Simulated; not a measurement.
# Bands by layer and vacuum level of the (001) face of NaBi (6-atom slab), part 2 of 3

How far below the vacuum do the levels of the (001) face of NaBi (6-atom slab) lie, and where along the normal do they sit?

DFT, PBEsol, plane-wave PAW, default files, scalar-relativistic (the session's first sound run).

So far, work function, upper face (eV): step 3 (relaxation) 4.75.

## 4. Layer-resolved bands, DOS and potential (continued)

Sums over each group's atoms; a table of it gives point samples, which can step over narrow peaks. Table of DOS of the group by E, zero at the Fermi level; 7 of 15 lines; values in states/eV:

```tsv
E (eV)	other layers: Bi 6p	layer 3: Bi 6p	layer 1: Bi 6p	other layers: Bi 6s	layer 1: Bi 6s	layer 3: Bi 6s	other layers: Na 3s
-26	0	0	0	0	0	0	0
-24	0.00240	0.0104	0.00756	1.7e-4	5.8e-4	7.4e-4	4.0e-5
-22	3.9e-5	1.9e-4	0.00138	1.4e-5	3.6e-4	5.5e-5	6.1e-6
-20	0	0	0	0	0	0	0
-18	0	0	0	0	0	0	0
-16	0	0	0	0	0	0	0
-14	0	0	0	0	0	0	0
-12	0.00309	0.00125	1.0e-5	0.142	4.9e-4	0.0720	0.0123
-10	0.0462	0.0521	0.0618	0.627	1.06	0.738	0.00434
-8	0	0	0	0	5.6e-5	0	0
-6	0	0	0	0	0	0	0
-4	0.487	0.380	0.0116	0.00716	0.00112	0.00450	0.0324
-2	0.875	0.967	1.20	0.0276	0.0426	0.0303	0.110
0	0.695	0.702	0.899	0.0371	0.0108	0.0263	0.267
2	0.634	0.569	0.319	0.0225	0.0166	0.0394	0.398
```

Simulated valence spectra by photon energy, shown to 13 eV, since a deeper line would dwarf them at some energies; the 100 % can be that line's tail at the edge; this run's widths, added to any smearing of the DOS itself: Gaussian 0.3 eV, Lorentzian 0.05 eV plus 0.05 an eV of depth. Intensity against binding energy, zero at the Fermi level; values in % of the maximum within 13 eV:

```tsv
binding energy (eV)	21.2 eV	40.8 eV	100 eV	1486.7 eV	5950 eV
-1	1.14	2.49	13.6	3.75	2.36
0	44.4	44.1	50.1	38.2	36.5
1	90.4	80.7	85.6	79.0	79.0
2	95.1	87.3	93.9	82.9	81.9
3	65.9	55.3	69.1	62.5	62.5
4	19.0	12.3	31.6	24.1	23.8
5	1.68	3.79	24.0	7.02	4.61
6	0.856	3.57	26.4	7.20	4.42
7	0.809	3.84	30.2	8.73	5.59
8	1.59	4.45	36.9	13.7	10.2
9	8.62	6.71	62.8	48.0	45.1
10	18.5	10.3	96.4	96.0	95.0
11	11.4	10.1	89.0	77.4	75.8
12	-	8.42	70.1	32.2	26.9
```

Maxima picked by a test of local sharpness, so broad peaks and shoulders can be missing; peaks within 0.45 eV of a curve's cut are left out. Valence peaks, by row:

```tsv
photon energy (eV)	binding energy (eV)	height (% of the maximum within 13 eV)	main shell	its share (%)
21.2	10.15	18.99	Bi 6s	75.71
21.2	1.75	97.49	Bi 6p	98.74
21.2	0.65	100	Bi 6p	98.76
40.8	22.3	2113	Bi 5d	99.37
40.8	1.75	90.29	Bi 6p	96.54
40.8	0.65	100	Bi 6p	97.3
100	23.95	7563	Na 2p	79.36
100	22.35	13026	Bi 5d	93.66
100	10.2	97.98	Bi 6s	48.36
100	1.8	95.61	Bi 6p	73.34
100	0.65	100	Bi 6p	76.82
1487	22.35	3740	Bi 5d	99.53
1487	10.25	100	Bi 6s	85.81
1487	1.65	84.68	Bi 6p	87.86
1487	1.3	84.99	Bi 6p	87.81
1487	0.65	82.59	Bi 6p	87.77
5950	22.4	1799	Bi 5d	99.92
5950	10.25	100	Bi 6s	91.38
5950	1.3	86.88	Bi 6p	90.7
5950	0.65	79.74	Bi 6p	90.73
```

The planar mean, electrostatic potential oscillates, so the rows of the table below give means over windows of 1 Å about each position, cut where the curve ends. Its maxima inside the range that stand out by 2 % of the span (Å: eV): 9.1: 0.936, 11.9: 0.935, 13.9: 0.961, 16.7: 1.12, 18.8: 1.36, 26.6: 4.80. Its minima: 7.9: -6.70, 10.4: -16.5, 12.9: -6.15, 15.3: -16.5, 17.8: -5.92, 20.1: -16.1.

From the Fermi level. Table of planar mean, electrostatic potential by z; means over each step:

```tsv
z (Å)	planar mean, electrostatic potential (eV)
0	3.71
1	3.23
2	2.96
3	2.95
4	2.94
5	2.84
6	2.33
7	0.249
8	-4.94
9	0.115
10	-10.3
11	-8.23
12	-0.103
13	-4.15
14	-0.0735
15	-12.3
16	-5.62
17	-0.564
18	-3.22
19	-0.261
20	-13.1
21	-3.12
22	4.12
23	4.75
24	4.80
25	4.80
26	4.80
27	4.62
28	4.15
```

Sums over each group's atoms; left-over states aren't shared out by site. Site centres, by row:

```tsv
group	element	shell	occupied states	centre of occupied part (eV)	centre up to the window's top (eV)
layer 1	Bi	6s	1.915	-9.664	-9.298
layer 1	Bi	6p	3.311	-1.887	-0.6985
layer 1	Bi	5d	9.998	-22.28	-22.27
layer 2	Na	3s	0.4229	-4.71	-0.588
layer 2	Na	2p	5.989	-23.99	-23.99
layer 3	Bi	6s	1.887	-9.888	-9.358
layer 3	Bi	6p	3.643	-2.32	-1.121
layer 3	Bi	5d	9.997	-22.41	-22.4
middle	Na	3s	0.4012	-5.141	-0.2844
middle	Na	2p	5.989	-24.25	-24.25
other layers	Bi	6s	1.917	-9.835	-9.485
other layers	Bi	6p	3.683	-2.419	-1.168
other layers	Bi	5d	9.998	-22.47	-22.47
other layers	Na	3s	0.5928	-2.472	0.1389
other layers	Na	2p	5.994	-24.95	-24.95
```

Window up to 3.3 eV. Shell moments, by row:

```tsv
element	shell	occupied states an atom	centre of occupied part (eV)	rms width of occupied part (eV)	centre up to the window's top (eV)	rms width up to the window's top (eV)
Bi	6s	1.906	-9.795	2.255	-9.381	3.068
Bi	6p	3.546	-2.219	2.135	-0.9997	2.556
Bi	5d	9.998	-22.39	0.3631	-22.38	0.4726
Na	3s	0.4723	-3.896	4.087	-0.169	3.873
Na	2p	5.991	-24.39	0.4215	-24.39	0.4215
Na	3p*	0.08402	-1.94	3.259	2.013	1.911
```

Broadened DOS, unweighted empty DOS against E, zero at the Fermi level; read off at these points:

```tsv
E (eV)	broadened DOS, unweighted empty DOS (states/eV/cell)
-0.93	2.2e-5
-0.82	1.6e-4
-0.72	9.7e-4
-0.53	0.0194
-0.42	0.0647
-0.33	0.178
-0.23	0.409
-0.03	1.30
0.07	1.85
0.17	2.31
0.28	2.57
0.38	2.64
0.47	2.57
0.57	2.47
0.68	2.39
0.78	2.33
0.97	2.14
1.07	2.06
1.18	2.04
1.27	2.08
1.48	2.13
1.57	2.11
1.68	2.16
1.77	2.31
1.98	2.80
2.08	2.98
2.17	3.08
2.27	3.12
2.48	3.25
2.58	3.38
2.67	3.53
```

The spectra weight each projected shell by its atomic cross section (Dirac–Hartree–Slater) and angular factor, for linear light with the analyser at 10° from the polarisation. Broadening, on top of any smearing of the DOS itself: a Gaussian of 0.3 eV and a Lorentzian of 0.05 eV plus 0.05 times the binding energy (full widths), Fermi edge at 20 K. Each atom is damped by exp[−depth/(λ cos θ)], θ = 45° from the normal, λ from the universal curve. Curves are cut 10 eV under the photon energy, above any shell that the free atom's threshold puts out of reach, or at the lower edge of the window: 11.2 eV at 21.2 eV, 26.9 eV at 40.8 eV, 26.9 eV at 100 eV, 26.9 eV at 1486.7 eV and 26.9 eV at 5950 eV. A star in tables and legends marks shells that hold the states left over by the projection (0.4 % of the filled ones), a stand-in for orbitals that the files don't project on. Dipole terms alone, which is rough above 3 keV; no background, satellites or final-state effects.

Share of each shell in the spectrum's area (%), by photon energy:

```tsv
shell	21.2 eV	40.8 eV	100 eV	1486.7 eV	5950 eV
Bi 6s	9.8	0.0	0.3	2.9	6.2
Bi 6p	89.7	6.1	0.6	3.2	6.7
Bi 5d	0.0	89.1	63.9	89.9	86.6
Na 2p	0.0	4.7	35.0	3.8	0.4
```

Regions along c: top from 16.5 to 24.2 Å, middle from 12.3 to 15.9 Å, bottom from 4.0 to 11.7 Å.

States with weight above 0.08 nearest the zero at M of the zone, within the window kept, -4.3 to 3.2 eV (levels that the program groups as degenerate share a row):

```tsv
E (eV)	weight, total	weight, top	weight, middle	weight, bottom
-2.56	2.00	0.02	0.34	1.51
-2.42	2.00	0.11	1.27	0.37
-1.91	2.00	1.97	0.02	0.00
0.05	1.00	0.14	0.32	0.36
0.75	1.00	0.35	0.15	0.38
1.59	1.00	0.71	0.16	0.06
2.47	1.00	0.04	0.28	0.58
2.78	1.00	0.11	0.44	0.33
```

States with weight above 0.08 nearest the zero at Γ of the zone, within the window kept, -4.3 to 3.2 eV (levels that the program groups as degenerate share a row):

```tsv
E (eV)	weight, total	weight, top	weight, middle	weight, bottom
-3.96	1.00	0.13	0.32	0.39
-3.18	1.00	0.38	0.16	0.37
-2.04	1.00	0.68	0.17	0.09
-0.76	1.00	0.05	0.07	0.81
1.48	1.00	0.29	0.27	0.36
2.50	1.00	0.25	0.07	0.37
2.94	2.00	0.02	0.27	1.59
3.06	2.00	0.10	1.34	0.29
```

States with weight above 0.08 nearest the zero at X of the zone, within the window kept, -4.3 to 3.2 eV (levels that the program groups as degenerate share a row):

```tsv
E (eV)	weight, total	weight, top	weight, middle	weight, bottom
-4.29	1.00	0.02	0.25	0.65
-4.09	1.00	0.07	0.54	0.28
-3.52	1.00	0.97	0.03	0.00
-1.84	1.00	0.13	0.32	0.38
-1.15	1.00	0.35	0.17	0.36
-0.21	1.00	0.74	0.15	0.05
1.38	1.00	0.05	0.17	0.68
2.02	1.00	0.02	0.07	0.85
2.14	1.00	0.36	0.26	0.31
3.21	1.00	0.39	0.15	0.37
```

The largest force component on a free atom is 0.054 eV/Å, a little over the usual target of 0.03 eV/Å. The work function differs by 0.05 eV from that of the relaxation's coarser mesh, a measure of the mesh error. At the Fermi level the DOS is 2.68 states/eV a cell, and on the broadened curves Bi 6p holds 82 % of the total there.

## 5. With spin–orbit coupling

This step: DFT, PBEsol, plane-wave PAW, default files, with spin-orbit coupling.

Spin–orbit coupling splits and shifts levels of heavy atoms, so the bands are solved again with spinors.

File input.yaml:

```yaml
crystal:
  lattice:
    - [3.40520362, 0.0, 0.0]
    - [0.0, 3.40520362, 0.0]
    - [0.0, 0.0, 28.16784655]
  atoms:
    - { symbol: Bi, position: [1.0, 1.0, 0.715946881] }
    - { symbol: Na, position: [0.5, 0.5, 0.6289978688] }
    - { symbol: Bi, position: [1.0, 1.0, 0.5422788249] }
    - { symbol: Na, position: [0.5, 0.5, 0.456802354] }
    - { symbol: Bi, position: [1.0, 1.0, 0.370407063] }
    - { symbol: Na, position: [0.5, 0.5, 0.284011772] }
kpoints:
  mp_grid: { grid: [12, 12, 1] }
  band_path:
    path: [[0.5, 0.5, 0.0], [0.0, 0.0, 0.0], [0.5, 0.0, 0.0], [0.5, 0.5, 0.0]]
    npoints: 20
scf:
  occupations: { method: fermi_dirac, width: 0.05 }
  n_extra_bands: 16
hamiltonian:
  xc: pbesol
  pseudopotentials: { kind: paw_fr }
output:
  forces: true
  write_potential: true
  volumetric_format: []
  fatbands: true
efield:
  axis: 3
  dipole_correction: true
magnetization:
  noncollinear: true
  spin_orbit: true
```

Command:

```sh
dft run input.yaml --threads 4 --pin off --max-ram 8192MiB --backend cpu --events-out ev --progress --plain --runs-dir out
```

Wall time 4.1 min (4 threads of Arm Neoverse V2, shared host); peak memory 2.7 GiB; 16 min of CPU time.

This step gave:

```yaml
free_energy: -41277.5066 eV
energy_at_zero_smearing: -41277.4922 eV
smearing_term_ts: 0.02883 eV
fermi_energy: 2.176 eV
work_function_upper_face: 4.675 eV
work_function_lower_face: 2.996 eV
```

Electronic bands along the path, in eV, zero at the Fermi level; # counts the bands kept:

```tsv
point	#9	#10	#11	#12	#13	#14	#15	#16
M	-1.86	-1.86	-1.32	-1.32	0.16	0.16	0.83	0.83
halfway	-0.90	-0.78	-0.48	-0.40	-0.16	-0.13	-0.06	0.15
Γ	1.30	1.30	1.83	1.83	1.91	1.91	2.44	2.44
halfway	-1.30	-1.22	-0.81	-0.49	-0.06	0.14	2.23	2.25
X	-1.23	-1.23	-0.32	-0.32	1.35	1.35	1.96	1.96
halfway	-0.71	-0.69	-0.13	0.07	0.42	0.52	0.64	0.69
M	-1.86	-1.86	-1.32	-1.32	0.16	0.16	0.83	0.83
```

Of the projections kept (layer 1, layer 2, layer 3, middle, remaining atoms, not projected), the largest for each band there; the rest of the weight can lie on other orbitals:

```tsv
point	#9	#10	#11	#12	#13	#14	#15	#16
M	layer 3 0.63	layer 3 0.63	layer 1 0.97	layer 1 0.97	remaining atoms 0.48	remaining atoms 0.48	remaining atoms 0.44	remaining atoms 0.44
Γ	middle 0.24	middle 0.24	layer 3 0.77	layer 3 0.77	remaining atoms 0.74	remaining atoms 0.74	layer 1 0.55	layer 1 0.55
X	remaining atoms 0.41	remaining atoms 0.41	layer 1 0.75	layer 1 0.75	remaining atoms 0.57	remaining atoms 0.57	not projected 0.88	not projected 0.88
M	layer 3 0.63	layer 3 0.63	layer 1 0.97	layer 1 0.97	remaining atoms 0.48	remaining atoms 0.48	remaining atoms 0.44	remaining atoms 0.44
```

The two runs compared:

```tsv
quantity	this run	base run	difference
work function, upper face (eV)	4.6748	4.7999	-0.125
work function, lower face (eV)	2.9957	2.9568	0.0389
```

One result that differs is the work function, upper face, 4.67 eV against 4.80 eV.

## 6. Core holes

This step: DFT, PBEsol, plane-wave PAW, default files, scalar-relativistic.

System of this step: NaBi. The cell holds 24 atoms: 12 Bi and 12 Na. Cell: a = 6.810 Å, b = 6.810 Å, c = 28.168 Å, α = 90.0°, β = 90.0°, γ = 90.0°. It derives from NaBi. How the cell was made: stoichiometric; faces unlike. Regions: L1, 4 atoms (4 Bi); L2, 4 atoms (4 Na); L3, 4 atoms (4 Bi); mid, 4 atoms (4 Na); rest, 8 atoms (4 Bi and 4 Na). Vacuum lies along c.

Core levels are what XPS measures. Each chosen atom gets a core hole in a self-consistent pass of its own, in a cell repeated 2×2×1 to part the hole from its images.

File input.yaml:

```yaml
crystal:
  lattice:
    - [6.81040724, 0.0, 0.0]
    - [0.0, 6.81040724, 0.0]
    - [0.0, 0.0, 28.16784655]
  atoms:
    - { symbol: Bi, position: [0.5, 0.5, 0.715946881] }
    - { symbol: Bi, position: [0.5, 1.0, 0.715946881] }
    - { symbol: Bi, position: [1.0, 0.5, 0.715946881] }
    - { symbol: Bi, position: [1.0, 1.0, 0.715946881] }
    - { symbol: Na, position: [0.25, 0.25, 0.6289978688] }
    - { symbol: Na, position: [0.25, 0.75, 0.6289978688] }
    - { symbol: Na, position: [0.75, 0.25, 0.6289978688] }
    - { symbol: Na, position: [0.75, 0.75, 0.6289978688] }
    - { symbol: Bi, position: [0.5, 0.5, 0.5422788249] }
    - { symbol: Bi, position: [0.5, 1.0, 0.5422788249] }
    - { symbol: Bi, position: [1.0, 0.5, 0.5422788249] }
    - { symbol: Bi, position: [1.0, 1.0, 0.5422788249] }
    - { symbol: Na, position: [0.25, 0.25, 0.456802354] }
    - { symbol: Na, position: [0.25, 0.75, 0.456802354] }
    - { symbol: Na, position: [0.75, 0.25, 0.456802354] }
    - { symbol: Na, position: [0.75, 0.75, 0.456802354] }
    - { symbol: Bi, position: [0.5, 0.5, 0.370407063] }
    - { symbol: Bi, position: [0.5, 1.0, 0.370407063] }
    - { symbol: Bi, position: [1.0, 0.5, 0.370407063] }
    - { symbol: Bi, position: [1.0, 1.0, 0.370407063] }
    - { symbol: Na, position: [0.25, 0.25, 0.284011772] }
    - { symbol: Na, position: [0.25, 0.75, 0.284011772] }
    - { symbol: Na, position: [0.75, 0.25, 0.284011772] }
    - { symbol: Na, position: [0.75, 0.75, 0.284011772] }
kpoints:
  mp_grid: { grid: [6, 6, 1] }
scf:
  occupations: { method: fermi_dirac, width: 0.05 }
  n_extra_bands: 8
hamiltonian:
  xc: pbesol
  pseudopotentials: { kind: paw }
output:
  forces: true
  write_potential: true
  volumetric_format: []
  core_levels:
    shells: { Na: "1s", Bi: "4f" }
    counted_from: fermi_level
    add_spin: false
efield:
  axis: 3
  dipole_correction: true
```

Run time: 33 min. Hardware: 4 threads; peak memory 6.5 GiB.

The run was cut off at the time limit after its SCF loop had closed; no result of it is taken.

## 7. Before relaxation

System of this step: NaBi. The cell holds 6 atoms: 3 Bi and 3 Na. Cell: a = 3.405 Å, b = 3.405 Å, c = 28.168 Å, α = 90.0°, β = 90.0°, γ = 90.0°. It derives from NaBi. How the cell was made: stoichiometric; faces unlike. Regions: L1, 1 atom (1 Bi); L2, 1 atom (1 Na); L3, 1 atom (1 Bi); mid, 1 atom (1 Na); rest, 2 atoms (1 Bi and 1 Na). Vacuum lies along c.

The unrelaxed cell shows how much of the result comes from relaxation.

File input.yaml:

```yaml
crystal:
  lattice:
    - [3.40520362, 0.0, 0.0]
    - [0.0, 3.40520362, 0.0]
    - [0.0, 0.0, 28.16784655]
  atoms:
    - { symbol: Bi, position: [1.0, 1.0, 0.715988228] }
    - { symbol: Na, position: [0.5, 0.5, 0.629592937] }
    - { symbol: Bi, position: [1.0, 1.0, 0.543197646] }
    - { symbol: Na, position: [0.5, 0.5, 0.456802354] }
    - { symbol: Bi, position: [1.0, 1.0, 0.370407063] }
    - { symbol: Na, position: [0.5, 0.5, 0.284011772] }
kpoints:
  mp_grid: { grid: [12, 12, 1] }
scf:
  occupations: { method: fermi_dirac, width: 0.05 }
  n_extra_bands: 8
hamiltonian:
  xc: pbesol
  pseudopotentials: { kind: paw }
output:
  forces: true
  write_potential: true
  volumetric_format: []
  efg: { contact_densities: true }
  dos:
    projected: true
    de: 0.05
    e_range: [-30, 12]
    method: { smearing: { sigma: 0.15, scheme: gaussian } }
  eigenstates:
    kpoints:
      - [0.5, 0.5, 0.0]
      - [0.475, 0.475, 0.0]
      - [0.45, 0.45, 0.0]
      - [0.425, 0.425, 0.0]
      - [0.4, 0.4, 0.0]
      - [0.375, 0.375, 0.0]
      # [... 40 more points ...]
      - [0.5, 0.42857143, 0.0]
      - [0.5, 0.46428571, 0.0]
    e_range: [-8.0, 4.0]
    unfold:
      supercell_matrix: [[1, 0, 0], [0, 1, 0], [0, 0, 1]]
      layers:
        axis: 3
        edges: [0.142006, 0.413605, 0.435204, 0.564796, 0.586395, 0.857994]
efield:
  axis: 3
  dipole_correction: true
```

Wall time 26 s (4 threads); peak memory 0.98 GiB; 1.7 min of CPU time.

Numbers from this step:

| Property | Result |
| --- | --- |
| free energy | -41154.6218 eV |
| energy at zero smearing | -41154.6109 eV |
| smearing term TS | 0.02183 eV |
| Fermi energy | 2.145 eV |
| DOS at the Fermi level | 2.699 states/eV/cell |
| work function, upper face | 4.801 eV |
| work function, lower face | 2.958 eV |

A(k,E), total over k along the path and E. Zero: Fermi level.

Ten even steps from '0' (0.0 eV⁻¹) to '9' (7.4 eV⁻¹), each cell a mean:
```
232000111248975310210112042332
310100012167341012112015512013
000010000660013210013433310000
221001002632223000012222300122
101101116400001100110000221101
121110176000000201100000140121
221102462000000331001222123122
002125741221112220121000124200
000357420000100032101222124100
014586102100000142121012200420
456842110012221004212210000365
985000112100000023400000002269
000000011122222112310000223300
000000001210001210132222341000
000000000012221000024344200000
000000000000000000000100000000
000000000000000000000000000000
000000000000000000000000000000
000000000000000000000000000000
000000000000000000000000000000
000000000000000000000000000000
000000000000000000000000000000
```
Columns: k along the path (Å⁻¹) from 0 to 3.15; rows upwards: E (eV) from -7.7 to 3.18.

Peaks of A(k,E) at the labelled points: for each region the eleven nearest the zero at most, each over 6 % of that point's highest, and the highest may be left out; weight and spread sum the levels within three half widths or 0.3 eV, so near peaks share levels. Peaks of the spectral function, the first 40 of 87 rows:

```tsv
point	weight on	E (eV)	A (1/eV)	weight near the peak	rms spread of levels (eV)
M	total	-2.56	14.16	4	0.072
M	total	-2.42	14.19	4	0.072
M	total	-1.92	12.88	2	0
M	total	0.06	6.431	1	0
M	total	0.74	6.384	1	0
M	total	1.6	6.372	1	0
M	total	2.48	6.578	1	0
M	total	2.78	6.622	1	0
M	top	-2.42	0.924	0.145	0.05
M	top	-1.92	12.49	1.971	0
M	top	0.06	0.955	0.146	0
M	top	0.74	2.287	0.358	0
M	top	1.6	4.506	0.713	0
M	top	2.78	0.814	0.121	0
M	middle	-2.54	2.781	1.585	0.056
M	middle	-2.42	8.343	1.585	0.056
M	middle	0.06	2.034	0.318	0
M	middle	0.74	0.972	0.151	0
M	middle	1.6	1.058	0.165	0
M	middle	2.48	1.805	0.271	0
M	middle	2.78	2.866	0.441	0
M	bottom	-2.56	10.12	1.882	0.054
M	bottom	-2.42	3.189	1.882	0.054
M	bottom	0.06	2.338	0.364	0
M	bottom	0.74	2.387	0.375	0
M	bottom	2.48	3.816	0.591	0
M	bottom	2.78	2.116	0.312	0
Γ	total	-3.96	6.312	1	0
Γ	total	-3.18	6.354	1	0
Γ	total	-2.04	6.33	1	0
Γ	total	-0.76	6.238	1	0
Γ	total	1.48	6.41	1	0
Γ	total	2.5	6.462	1	0
Γ	total	2.94	14.7	4	0.063
Γ	total	3.06	14.7	4	0.063
Γ	top	-3.96	0.839	0.131	0
Γ	top	-3.18	2.408	0.38	0
Γ	top	-2.04	4.305	0.682	0
Γ	top	1.48	1.779	0.278	0
Γ	top	2.5	1.554	0.246	0
```

The planar mean, electrostatic potential oscillates, so the rows of the table below give means over windows of 1 Å about each position, cut where the curve ends. Its maxima inside the range that stand out by 2 % of the span (Å: eV): 9.1: 0.934, 11.9: 0.932, 13.9: 1.06, 16.7: 1.10, 18.8: 1.31, 26.7: 4.80. Its minima: 7.9: -6.71, 10.4: -16.5, 12.9: -6.17, 15.3: -16.4, 17.8: -5.93, 20.1: -16.1.

From the Fermi level. Table of planar mean, electrostatic potential by z; means over each step:

z (Å), planar mean, electrostatic potential (eV) and a bar from the least value:
```
        0        3.7 ############################
        1        3.2 ###########################
        2        3.0 ###########################
        3        3.0 ###########################
        4        2.9 ###########################
        5        2.8 ###########################
        6        2.3 ##########################
        7        0.2 ######################
        8       -4.9 ##############
        9        0.1 ######################
       10      -10.3 #####
       11       -8.2 ########
       12       -0.1 ######################
       13       -4.2 ###############
       14        0.1 ######################
       15      -12.0 ##
       16       -6.0 ############
       17       -0.5 #####################
       18       -3.3 ################
       19       -0.3 #####################
       20      -13.1 
       21       -3.1 #################
       22        4.1 #############################
       23        4.8 ##############################
       24        4.8 ##############################
       25        4.8 ##############################
       26        4.8 ##############################
       27        4.6 ##############################
       28        4.1 #############################
```

Levels are drawn here with a half width of 0.05 eV, so heights of A(k,E) don't compare between steps with other widths.

The two runs compared:

```tsv
quantity	this run	base run	difference
work function, upper face (eV)	4.8009	4.7999	0.00100
work function, lower face (eV)	2.9578	2.9568	0.00100
DOS at the Fermi level (states/eV/cell)	2.6986	2.6839	0.0147
```

(Continued in part 3 of 3.)

[Logs are printed without paths, hosts, clocks, repeated set-up lines and the standing remarks that a program may print on its own settings, such as how far it seeks lower states.]

[Hosts, paths, dates, database ids (printed as entryN), source tags and the programs' standing remarks are cut or masked in the printed files.]

[Maps of the electrostatic potential energy from the program leave out the sawtooth potential of an applied field or a dipole correction, so their vacuum need not be flat; work functions include it.]
